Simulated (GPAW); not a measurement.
# O K ELNES/XANES of AlHO2 (delta-AlOOH, Pmn2_1) from DFT, part 2 of 4

What does one-electron theory with a core hole give for the O K edge of AlHO2 (delta-AlOOH, Pmn2_1)?

GPAW 26.7.0; X-ray absorption from dipole matrix elements to empty bands, plane-wave PAW LDA.

So far. Step 2 (Ground state of the crystal): The mesh shows a gap of 5.91 eV, so the hole is first treated in a charged cell, without the excited electron. Step 3 (Spectrum without a core hole, O atom 3): Main maxima below 24 eV (height): 8.4 eV (3.23) and 22.4 eV (0.61). A K edge sees empty p states on the absorber.

## Step 4: Spectrum without a core hole, O atom 5

Without a hole the spectrum is the empty density of states of the right symmetry on the absorber, weighted by matrix elements. It needs only the small cell and serves as the baseline. The data set with a hole of occupation 0 only carries the core orbital.

The absorber has 1 H at 1.50 Å, 2 Al at 1.86 Å and 1 Al at 1.88 Å (distorted tetrahedral, site symmetry m).

xas.py

```python
import numpy as np
from ase import Atoms
from ase.parallel import parprint, paropen
from gpaw import GPAW, PW, FermiDirac, Mixer, MixerDif, setup_paths
from gpaw.test import gen
setup_paths.insert(0, '.')
gen('O', name='nch1s', xcname='LDA', corehole=(1, 0, 0), write_xml=True)
from gpaw.mpi import world
world.barrier()

atoms = Atoms('Al2O4H2',
    cell=[[2.83203, 0, 0],
     [0, 4.22417, 0],
     [0, 0, 4.71247]],
    scaled_positions=[[0.5, 0.2749, 0.5],
     [0, 0.7251, 0],
     [0.5, 0.9992, 0.853],
     [0, 0.0008, 0.353],
     [0.5, 0.4987, 0.156],
     [0, 0.5013, 0.656],
     [0.5, 0.1998, 0.9834],
     [0, 0.8002, 0.4834]],
    pbc=True)
atoms.calc = calc = GPAW(legacy_gpaw=True, mode=PW(500), xc='LDA', setups={4: 'nch1s'},
    kpts={'size': (9, 6, 5), 'gamma': True}, occupations=FermiDirac(0.02),
    charge=0, mixer=Mixer(0.1, 5, 50), maxiter=150,
    convergence={'density': 0.0001}, txt='scf.txt')
energy = atoms.get_potential_energy() + calc.get_reference_energy()
ef = calc.get_fermi_level()
out = dict(energy=energy, fermi=ef, forces=atoms.get_forces().tolist())
parprint(f'all-electron energy {energy:.4f} eV, Fermi level {ef:.4f} eV')
ev = np.array([[calc.get_eigenvalues(k, s) for k in range(len(calc.get_ibz_k_points()))] for s in range(calc.get_number_of_spins())])
out['homo'], out['lumo'], out['counts'] = ev[ev < ef].max(), ev[ev > ef].min(), sorted(set((ev < ef).sum((0, 2)).tolist()))
out['filled'] = (ev[:, 0] < ef).sum(1).tolist()

from ase.units import Ha
from gpaw.xas import dipole_matrix_elements
nb = int(calc.get_number_of_electrons() / 2) + 37
top = nb
nscf = calc.fixed_density(kpts={'size': (6, 4, 4), 'gamma': True},
    convergence={'eigenstates': 1.0}, txt='nscf.txt')
nscf.diagonalize_full_hamiltonian(nbands=nb)
cell = atoms.cell.array
ops = [cell.T @ U.T @ np.linalg.inv(cell.T) for U in nscf.wfs.kd.symmetry.op_scc]
filled = [16]  # bands filled in the ground state, by spin
E = np.arange(-25, 34, 0.1)
fwhm = np.interp(E, [4, 25], [0.9, 3.5])
Y, X, zero, highest = 0, 0, 1e9, 1e9
for spin in range(nscf.get_number_of_spins()):
    wfs = nscf.wfs
    A = dipole_matrix_elements(wfs.setups[4])
    eps = np.zeros((wfs.kd.nibzkpts, nb))
    d = np.zeros((3, A.shape[1], wfs.kd.nibzkpts, nb), complex)
    for kpt in wfs.kpt_u:
        if kpt.s == spin and 4 in kpt.P_ani:
            eps[kpt.k] = kpt.eps_n * Ha
            d[:, :, kpt.k] = (kpt.weight * wfs.nspins / 2) ** 0.5 * np.inner(A, kpt.P_ani[4])
    world.sum(eps)
    world.sum(d)
    T = np.einsum('amkn,bmkn->abkn', d, d.conj()).real
    T = sum(np.einsum('ai,ijkn,bj->abkn', R, T, R) for R in ops) / len(ops)
    empty = np.ones_like(eps, bool) & (np.arange(nb) >= filled[spin])
    zero, highest = min(zero, eps[empty].min()), min(highest, eps[:, top - 1].min())
    lines = [(eps, T, empty)] if spin == 0 else lines + [(eps, T, empty)]
for eps, T, empty in lines:
    f = np.einsum('aakn->akn', T).reshape(3, -1)
    x = eps.ravel() - zero
    w = np.interp(x, E, fwhm) / 2.35482
    g = np.exp(-0.5 * ((E[:, None] - x) / w) ** 2) / (w * (2 * np.pi) ** 0.5)
    Y = Y + (f * empty.ravel()) @ g.T
    X = X + (f * ~empty.ravel()) @ g.T
out.update(E=E.round(2).tolist(), xas=Y.tolist(), xes=X.tolist(), zero=zero, valid=highest - zero, nk=len(eps), nb=nb)
for i in range(0, len(E), 10):
    parprint(f'{E[i]:7.2f}', *(f'{v:10.3e}' for v in Y[:, i]))
import json
with paropen('out.json', 'w') as f:
    json.dump(out, f)
```

Command:

```
OMP_NUM_THREADS=1 mpirun -n 4 gpaw python xas.py
```

Numbers of over 12 decimals in the logs are rounded to 6 here.

The log of the run:

```text
Input parameters:
  convergence: {density: 0.0001}
  kpts: {gamma: True,
         size: (9, 6, 5)}
  maxiter: 150
  mixer: {backend: pulay,
          beta: 0.1,
          method: separate,
          nmaxold: 5,
          weight: 50}
  mode: {ecut: 500.0,
         name: pw}
  occupations: {fixmagmom: False,
                name: fermi-dirac,
                width: 0.02}
  setups: {4: nch1s}

Initialize ...

[...]
*p    :     0.662075
*d    :     0.000000
--------------------------------

Diagonalizing with gridspacing h=0.050

state   all-electron     PAW
-------------------------------
2s:      -0.872866    -0.873954
2p:      -0.337925    -0.341740
*d:                    0.050276
*f:                    0.077289
-------------------------------
all-electron energy -21349.4693 eV, Fermi level 6.3129 eV
[...]
32.00  3.635e-05  2.433e-05  3.173e-05
  33.00  2.104e-05  1.553e-05  2.122e-05
[key lines of the parts left out:]
Converged after 14 iterations.
Dipole moment: (0.000000, -0.000000, 1.128190) |e|*Ang
Free energy:    -56.736508
Fermi level: 6.31292
```

Wall time 80 s (4 MPI ranks of Arm Neoverse V2, shared host); peak memory 0.46 GiB; 5.3 min of CPU time.

The O K spectrum, O atom 5, no core hole (energy from the lowest empty level; intensity scaled to a mean of 1 over the first 20 eV; polarised curves are means over the symmetry-equivalent atoms):

| E (eV) | isotropic | ε ∥ x | ε ∥ y | ε ∥ z |
| --- | --- | --- | --- | --- |
| -2.0 | 0.00 | 0.00 | 0.00 | 0.00 |
| -1.4 | 0.00 | 0.00 | 0.00 | 0.00 |
| -0.8 | 0.00 | 0.00 | 0.00 | 0.00 |
| -0.2 | 0.00 | 0.00 | 0.00 | 0.00 |
| 0.4 | 0.01 | 0.01 | 0.01 | 0.02 |
| 1.0 | 0.06 | 0.05 | 0.07 | 0.06 |
| 1.6 | 0.14 | 0.14 | 0.17 | 0.13 |
| 2.2 | 0.22 | 0.19 | 0.27 | 0.21 |
| 2.8 | 0.45 | 0.43 | 0.43 | 0.49 |
| 3.4 | 0.89 | 1.03 | 0.85 | 0.79 |
| 4.0 | 1.11 | 1.39 | 1.08 | 0.87 |
| 4.6 | 1.24 | 1.65 | 1.07 | 1.00 |
| 5.2 | 1.41 | 1.73 | 1.36 | 1.13 |
| 5.8 | 1.60 | 1.81 | 1.53 | 1.47 |
| 6.4 | 1.92 | 2.05 | 1.52 | 2.19 |
| 7.0 | 2.24 | 2.38 | 1.75 | 2.59 |
| 7.6 | 2.60 | 2.43 | 2.59 | 2.78 |
| 8.2 | 3.06 | 2.30 | 3.75 | 3.13 |
| 8.8 | 3.08 | 2.19 | 4.00 | 3.05 |
| 9.4 | 2.52 | 1.89 | 3.27 | 2.39 |
| 10.0 | 1.90 | 1.49 | 2.37 | 1.83 |
| 10.6 | 1.28 | 1.01 | 1.49 | 1.35 |
| 11.2 | 0.73 | 0.59 | 0.76 | 0.84 |
| 11.8 | 0.42 | 0.43 | 0.36 | 0.47 |
| 12.4 | 0.34 | 0.52 | 0.20 | 0.31 |
| 13.0 | 0.38 | 0.70 | 0.15 | 0.29 |
| 13.6 | 0.43 | 0.81 | 0.15 | 0.34 |
| 14.2 | 0.46 | 0.77 | 0.19 | 0.42 |
| 14.8 | 0.47 | 0.64 | 0.25 | 0.52 |
| 15.4 | 0.48 | 0.53 | 0.32 | 0.60 |
| 16.0 | 0.49 | 0.46 | 0.37 | 0.63 |
| 16.6 | 0.50 | 0.45 | 0.41 | 0.63 |
| 17.2 | 0.51 | 0.45 | 0.46 | 0.61 |
| 17.8 | 0.52 | 0.48 | 0.51 | 0.58 |
| 18.4 | 0.54 | 0.52 | 0.54 | 0.55 |
| 19.0 | 0.55 | 0.56 | 0.56 | 0.53 |
| 19.6 | 0.57 | 0.60 | 0.56 | 0.55 |
| 20.2 | 0.61 | 0.66 | 0.57 | 0.59 |
| 20.8 | 0.67 | 0.75 | 0.60 | 0.65 |
| 21.4 | 0.74 | 0.86 | 0.65 | 0.71 |
| 22.0 | 0.81 | 0.97 | 0.71 | 0.76 |
| 22.6 | 0.85 | 1.02 | 0.75 | 0.79 |
| 23.2 | 0.85 | 1.00 | 0.76 | 0.79 |
| 23.8 | 0.80 | 0.91 | 0.73 | 0.76 |
| 24.4 | 0.73 | 0.80 | 0.67 | 0.71 |
| 25.0 | 0.65 | 0.70 | 0.60 | 0.65 |
| 25.6 | 0.58 | 0.63 | 0.53 | 0.58 |
| 26.2 | 0.53 | 0.59 | 0.47 | 0.53 |
| 26.8 | 0.49 | 0.57 | 0.42 | 0.49 |
| 27.4 | 0.46 | 0.55 | 0.38 | 0.45 |
| 28.0 | 0.44 | 0.54 | 0.36 | 0.43 |

Main maxima below 24 eV (height): 8.5 eV (3.16) and 22.8 eV (0.86). 

The same matrix elements for filled bands give the O K emission of O atom 5 (ground-state approximation; energy from the lowest empty level, largest value 1):

| E (eV) | emission |
| --- | --- |
| -24.00 | 0.00 |
| -23.25 | 0.00 |
| -22.50 | 0.00 |
| -21.75 | 0.00 |
| -21.00 | 0.00 |
| -20.25 | 0.00 |
| -19.50 | 0.00 |
| -18.75 | 0.00 |
| -18.00 | 0.00 |
| -17.25 | 0.00 |
| -16.50 | 0.00 |
| -15.75 | 0.00 |
| -15.00 | 0.00 |
| -14.25 | 0.00 |
| -13.50 | 0.02 |
| -12.75 | 0.15 |
| -12.00 | 0.18 |
| -11.25 | 0.14 |
| -10.50 | 0.19 |
| -9.75 | 0.34 |
| -9.00 | 0.50 |
| -8.25 | 0.65 |
| -7.50 | 0.84 |
| -6.75 | 1.00 |
| -6.00 | 0.41 |
| -5.25 | 0.02 |
| -4.50 | 0.00 |
| -3.75 | 0.00 |
| -3.00 | 0.00 |
| -2.25 | 0.00 |
| -1.50 | 0.00 |
| -0.75 | 0.00 |
| 0.00 | 0.00 |
| 0.75 | 0.00 |
| 1.50 | 0.00 |
| 2.25 | 0.00 |
| 3.00 | 0.00 |

Emission maxima: -12.4 eV (0.20) and -6.8 eV (1.00).

## Step 5: Reference energy of the supercell

The photon energy needs a difference of total energies, so the cell and mesh of the coming hole run are first run without a hole.

scf.py

```python
import numpy as np
from ase import Atoms
from ase.parallel import parprint, paropen
from gpaw import GPAW, PW, FermiDirac, Mixer, MixerDif, setup_paths
from gpaw.test import gen
setup_paths.insert(0, '.')
gen('O', name='nch1s', xcname='LDA', corehole=(1, 0, 0), write_xml=True)
from gpaw.mpi import world
world.barrier()

atoms = Atoms('Al8O16H8',
    cell=[[0, 4.22417, 4.71247],
     [0, -4.22417, 4.71247],
     [5.66406, -4.22417, 0]],
    scaled_positions=[[0.51245, 0.98755, 0.25],
     [0.01245, 0.48755, 0.25],
     [0.26245, 0.23755, 0.75],
     [0.76245, 0.73755, 0.75],
     [0.36255, 0.63745, 0],
     [0.86255, 0.13745, 0],
     [0.11255, 0.88745, 0.5],
     [0.61255, 0.38745, 0.5],
     [0.0511, 0.8019, 0.25],
     [0.5511, 0.3019, 0.25],
     [0.8011, 0.0519, 0.75],
     [0.3011, 0.5519, 0.75],
     [0.1769, 0.1761, 0],
     [0.6769, 0.6761, 0],
     [0.9269, 0.4261, 0.5],
     [0.4269, 0.9261, 0.5],
     [0.45235, 0.70365, 0.25],
     [0.95235, 0.20365, 0.25],
     [0.20235, 0.95365, 0.75],
     [0.70235, 0.45365, 0.75],
     [0.57865, 0.07735, 0],
     [0.07865, 0.57735, 0],
     [0.32865, 0.32735, 0.5],
     [0.82865, 0.82735, 0.5],
     [0.7166, 0.2668, 0.25],
     [0.2166, 0.7668, 0.25],
     [0.4666, 0.5168, 0.75],
     [0.9666, 0.0168, 0.75],
     [0.6418, 0.8416, 0],
     [0.1418, 0.3416, 0],
     [0.3918, 0.0916, 0.5],
     [0.8918, 0.5916, 0.5]],
    pbc=True)
atoms.calc = calc = GPAW(legacy_gpaw=True, mode=PW(500), xc='LDA', setups={8: 'nch1s'},
    kpts={'size': (3, 3, 3), 'gamma': True}, occupations=FermiDirac(0.02),
    charge=0, mixer=Mixer(0.1, 5, 50), maxiter=150,
    convergence={'density': 0.0001}, txt='scf.txt')
energy = atoms.get_potential_energy() + calc.get_reference_energy()
ef = calc.get_fermi_level()
out = dict(energy=energy, fermi=ef, forces=atoms.get_forces().tolist())
parprint(f'all-electron energy {energy:.4f} eV, Fermi level {ef:.4f} eV')
ev = np.array([[calc.get_eigenvalues(k, s) for k in range(len(calc.get_ibz_k_points()))] for s in range(calc.get_number_of_spins())])
out['homo'], out['lumo'], out['counts'] = ev[ev < ef].max(), ev[ev > ef].min(), sorted(set((ev < ef).sum((0, 2)).tolist()))
out['filled'] = (ev[:, 0] < ef).sum(1).tolist()
import json
with paropen('out.json', 'w') as f:
    json.dump(out, f)
```

Command:

```
OMP_NUM_THREADS=1 mpirun -n 4 gpaw python scf.py
```

The log of the run:

```text
Input parameters:
  convergence: {density: 0.0001}
  kpts: {gamma: True,
         size: (3, 3, 3)}
  maxiter: 150
  mixer: {backend: pulay,
          beta: 0.1,
          method: separate,
          nmaxold: 5,
          weight: 50}
  mode: {ecut: 500.0,
         name: pw}
  occupations: {fixmagmom: False,
                name: fermi-dirac,
                width: 0.02}
  setups: {8: nch1s}

Initialize ...

[...]
--------------------------------
2s(2) :    -0.872866     1.079797
*s    :     0.127134
2p(4) :    -0.337925     0.876472
*p    :     0.662075
*d    :     0.000000
--------------------------------

Diagonalizing with gridspacing h=0.050

state   all-electron     PAW
-------------------------------
2s:      -0.872866    -0.873954
2p:      -0.337925    -0.341740
*d:                    0.050276
*f:                    0.077289
-------------------------------
all-electron energy -85397.8773 eV, Fermi level 6.3130 eV
[key lines of the parts left out:]
Converged after 17 iterations.
Dipole moment: (0.000001, -0.329729, 1.325152) |e|*Ang
Free energy:   -226.946085
Fermi level: 6.31299
```

Elapsed: 74 s, on 4 MPI ranks; peak memory 0.41 GiB; 4.9 min of CPU time.

Reference energy: -85397.877 eV with the cores included.

(Part 2 of 4 ends here.)

[Banner, clock and machine lines of the logs are left out without a mark of their own.]

[Logs are printed without paths, hosts, clocks, repeated set-up lines and the standing remarks that a program may print on its own settings, such as how far it seeks lower states.]

[Hosts, paths, dates, database ids (printed as entryN), source tags and the programs' standing remarks are cut or masked in the printed files.]

[Lists of maxima count a maximum above −3 eV only where it reaches 4 % of the highest in the window and stands out from its surroundings by 2 % of it (1.5 % where it reaches 55 %); shoulders and weaker maxima are passed over, and of the rest the first, up to two pre-edge ones and the few strongest are named.]
